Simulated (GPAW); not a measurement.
## Cs2SnBr6 (Fm-3m): G0W0 on several meshes in GPAW

How does the mesh move the gap of Cs2SnBr6 (Fm-3m)?

Calculated with GPAW 26.7.0; LDA and many-body steps on it, plane waves.

Report form: the programs' logs are mostly left out.

### Step 1. Set-up

The structure is cubic, space group Fm-3m (No. 225). The conventional cell has a = 10.986 Å, b = 10.986 Å, c = 10.986 Å, α = 90.00°, β = 90.00°, γ = 90.00°. Nearest to Cs lie 12 Br at 3.89 Å. Nearest to Sn lie 6 Br at 2.63 Å. Br has 1 Sn at 2.63 Å and 4 Cs at 3.89 Å nearest. Farther neighbours and most contacts between anions are not listed.

As a file:

```xyz
9
Lattice="0.0000 5.4931 5.4931 5.4931 0.0000 5.4931 5.4931 5.4931 0.0000" Properties=species:S:1:pos:R:3 pbc="T T T"
Cs    8.2397    8.2397    8.2397
Cs    2.7466    2.7466    2.7466
Sn    0.0000    0.0000    0.0000
Br    5.4931    5.4931    2.6296
Br    5.4931    5.4931    8.3567
Br    2.6296    5.4931    5.4931
Br    5.4931    2.6296    5.4931
Br    8.3567    5.4931    5.4931
Br    5.4931    8.3567    5.4931
```

The cell and positions are those that the Materials Project relaxed with its own functionals (PBE, PBE+U or r2SCAN), kept fixed. Spin-orbit coupling is left out unless a step names it.

### Step 2. Empty states on the mesh, 2×2×2 mesh, 1533 bands

This step: GPAW 26.7.0; DFT, LDA, plane waves, PAW.

The sums over transitions need many empty states on a uniform mesh; this step solves for them.

Input file run.py:

```python
import json
import numpy as np
from gpaw.mpi import world
from gpaw import GPAW

calc = GPAW('gs.gpw').fixed_density(kpts={'size': (2, 2, 2), 'gamma': True},
    parallel={'domain': 1, 'band': 1},
    txt='nscf.txt')
calc.diagonalize_full_hamiltonian(nbands=1533)
calc.write('full.gpw', mode='all')
res = {}
kpts = calc.get_ibz_k_points()
res['kpts'] = kpts
res['eigenvalues'] = [calc.get_eigenvalues(kpt=k) for k in range(len(kpts))]
res['n_electrons'] = calc.get_number_of_electrons()

if world.rank == 0:
    with open('result.json', 'w') as f:
        json.dump(res, f, default=lambda x: x.tolist())
```

Launch:

```
> mpirun -n 3 gpaw python run.py
```

It took 4.4 min on 3 MPI ranks of Intel Xeon 6975P-C (Granite Rapids), shared host; peak memory 11 GiB; 13 min of CPU time.

This step gave:

| Property | Result |
| --- | --- |
| gap | 1.235 eV |
| k of the valence top | 0, 0, 0 |
| k of the conduction bottom | 0, 0, 0 |
| least direct gap | 1.235 eV |
| k points computed | 3 |
| lowest point of the top converged band, above the valence top | 152.2152 eV |

On this mesh the gap is 1.235 eV.

### Step 3. 2×2×2

Now the one-shot GW correction: screening in the RPA, then the self-energy of the levels asked for.

This step: G0W0 on LDA, plane waves, PAW.

Input file run.py:

```python
import json
import numpy as np
from gpaw.mpi import world
from gpaw.response.g0w0 import G0W0

gw = G0W0('full.gpw',
    filename='gw',
    kpts=[0],
    bands=(35, 39),
    ecut=48,
    nbands=250,
    integrate_gamma='WS',
    ppa=True)
gw.calculate()
res = {mode: {k: v for k, v in r.items() if k != 'sigma_eskwn'}
       for mode, r in gw.all_results.items()}

if world.rank == 0:
    with open('result.json', 'w') as f:
        json.dump(res, f, default=lambda x: x.tolist())
```

Launch:

```
> mpirun -n 4 gpaw python run.py
```

Run time: 47 s. Hardware: 4 MPI ranks; peak memory 3.9 GiB.

This step gave:

* G0W0 gap on the points computed: 3.377 eV
* least direct G0W0 gap on the computed points: 3.377 eV
* Z at the valence top: 0.8070
* Z at the conduction bottom: 0.8264
* starting gap on the mesh: 1.235 eV
* k of the valence top: 0, 0, 0
* k of the conduction bottom: 0, 0, 0

The gap on the mesh goes from 1.24 eV to 3.38 eV, a correction of +2.14 eV.

### Step 4. Empty states on the mesh, 4×4×4 mesh, 260 bands

This step: DFT, LDA, plane waves, PAW.

Input file run.py:

```python
import json
import numpy as np
from gpaw.mpi import world
from gpaw import GPAW

calc = GPAW('gs.gpw').fixed_density(kpts={'size': (4, 4, 4), 'gamma': True},
    nbands=303,
    convergence={'bands': 260},
    txt='nscf.txt')
calc.write('full.gpw', mode='all')
res = {}
kpts = calc.get_ibz_k_points()
res['kpts'] = kpts
res['eigenvalues'] = [calc.get_eigenvalues(kpt=k) for k in range(len(kpts))]
res['n_electrons'] = calc.get_number_of_electrons()

if world.rank == 0:
    with open('result.json', 'w') as f:
        json.dump(res, f, default=lambda x: x.tolist())
```

Launch:

```
> mpirun -n 4 gpaw python run.py
```

The job ended after 2.2 min (4 MPI ranks; peak memory 1.8 GiB; 8.8 min of CPU time).

This step gave:

```yaml
gap: 1.235 eV
k_of_the_valence_top: 0, 0, 0
k_of_the_conduction_bottom: 0, 0, 0
least_direct_gap: 1.235 eV
k_points_computed: 8
lowest_point_of_the_top_converged_band_above_the_valence_top: 40.92 eV
```

On this mesh the gap is 1.235 eV.

### Step 5. 4×4×4

This step: G0W0 on LDA, plane waves, PAW.

Input file run.py:

```python
import json
import numpy as np
from gpaw.mpi import world
from gpaw.response.g0w0 import G0W0

gw = G0W0('full.gpw',
    filename='gw',
    kpts=[0],
    bands=(35, 39),
    ecut=48,
    nbands=250,
    integrate_gamma='WS',
    ppa=True)
gw.calculate()
res = {mode: {k: v for k, v in r.items() if k != 'sigma_eskwn'}
       for mode, r in gw.all_results.items()}

if world.rank == 0:
    with open('result.json', 'w') as f:
        json.dump(res, f, default=lambda x: x.tolist())
```

Launch:

```
> mpirun -n 4 gpaw python run.py
```

It took 6.7 min on 4 MPI ranks; peak memory 4.5 GiB.

This step gave:

```yaml
g0w0_gap_on_the_points_computed: 3.375 eV
least_direct_g0w0_gap_on_the_computed_points: 3.375 eV
z_at_the_valence_top: 0.8077
z_at_the_conduction_bottom: 0.8272
starting_gap_on_the_mesh: 1.235 eV
k_of_the_valence_top: 0, 0, 0
k_of_the_conduction_bottom: 0, 0, 0
```

Against G0W0 in GPAW (2×2×2 mesh, 250 bands, screening to 48 eV, Godby-Needs plasmon pole), the gap moves by −0.002 eV.

### Step 6. Side by side

Times are wall times on 4 MPI ranks of Intel Xeon 6975P-C (Granite Rapids), shared host, good to a factor of about two.

```csv
run,mesh,bands,screening cutoff (eV),DFT gap (eV),gap on the mesh (eV),direct (eV),time
2×2×2,2×2×2,250,48,1.235,3.377,3.377,47 s
4×4×4,4×4×4,250,48,1.235,3.375,3.375,6.7 min
```

### Step 7. Summary of results

| Property | Result |
| --- | --- |
| 2×2×2 | 3.377 eV |
| 4×4×4 | 3.375 eV |
| known limits | not at the basis limit; no spin-orbit coupling; coarse k mesh |

4×4×4: −0.002 eV against 2×2×2. Bands and cutoff are finite, so the gap is not at the basis limit. The miss can reach some tenths of an eV and take either sign; the mesh is an error of its own. These stock PAW sets were not made for GW; the filled d or f shell of Br lies in the frozen core, which bears on start and correction. In the G0W0 runs levels were corrected at 1 k point alone, so a gap called «on the mesh» is the least over those, and an edge elsewhere would be missed. The 2×2×2 mesh is coarse for this cell, which bears on the long-range parts of exchange and screening. The many-body steps are scalar-relativistic: spin-orbit coupling is not in them.

[Paths, hosts, dates, memory and timing lines, banners, echoed tables and standing remarks are left out of the program output.]

[Logs are printed without paths, hosts, clocks, repeated set-up lines and the standing remarks that a program may print on its own settings, such as how far it seeks lower states.]

[Runs of the session that timed out or met a known fault of the program may be left out.]

[Hosts, paths, dates, database ids (printed as entryN), source tags and the programs' standing remarks are cut or masked in the printed files.]
